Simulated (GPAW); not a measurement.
### Optical response of SiC (Moissanite 3C)

The structure is cubic, space group F-43m (No. 216). The conventional cell has a = 4.358 Å, b = 4.358 Å, c = 4.358 Å, α = 90.00°, β = 90.00°, γ = 90.00°. Nearest to Si lie 4 C at 1.89 Å. C has 4 Si at 1.89 Å nearest. Farther neighbours are not listed.

```xyz
2
Lattice="0.0000 2.1790 2.1790 2.1790 0.0000 2.1790 2.1790 2.1790 0.0000" Properties=species:S:1:pos:R:3 pbc="T T T"
Si    0.0000    0.0000    0.0000
C     3.2685    3.2685    3.2685
```

| Item | Value |
| --- | --- |
| method | DFT, LDA, plane-wave PAW (GPAW data sets), scalar-relativistic, RPA, optical limit (and 1 further level or step) |
| program | GPAW 26.7.0 |
| settings of one run | response mesh 14×14×14, line width 0.15 eV, local field cutoff 50 eV, cutoff 500 eV, RPA kernel |
| cost | 2 runs, 25 s in all on 1 thread of Arm Neoverse V1, shared host (the runs of this entry) |
| notes | Excitons and phonon-assisted transitions are missing; LDA gaps are as a rule too small, which pulls the onset down and ε∞ up. Distinct maxima of Im ε, read by a parabola through the highest points, lie at 6.74 eV (22), 8.24 eV (14), 9.07 eV (8.7) and 10.05 eV (6.9). |
| electronic dielectric constant ε∞, mean over x, y and z (by symmetry where fewer were run) (RPA) | 6.82 |
| main peak of Im epsilon, first axis | 6.74 eV |

At this level (LDA, RPA) SiC has ε∞ = 6.82 and n = 2.62 at 1550 nm, and Im ε peaks at 6.7 eV. On the mesh the gap is 1.31 eV and the least direct gap 4.51 eV, so on this mesh the band edges lie at different points.

[Machine, clock and banner lines and Python warnings are left out of the logs.]

[Logs are printed without paths, hosts, clocks, repeated set-up lines and the standing remarks that a program may print on its own settings, such as how far it seeks lower states.]

[Hosts, paths, dates, database ids (printed as entryN), source tags and the programs' standing remarks are cut or masked in the printed files.]
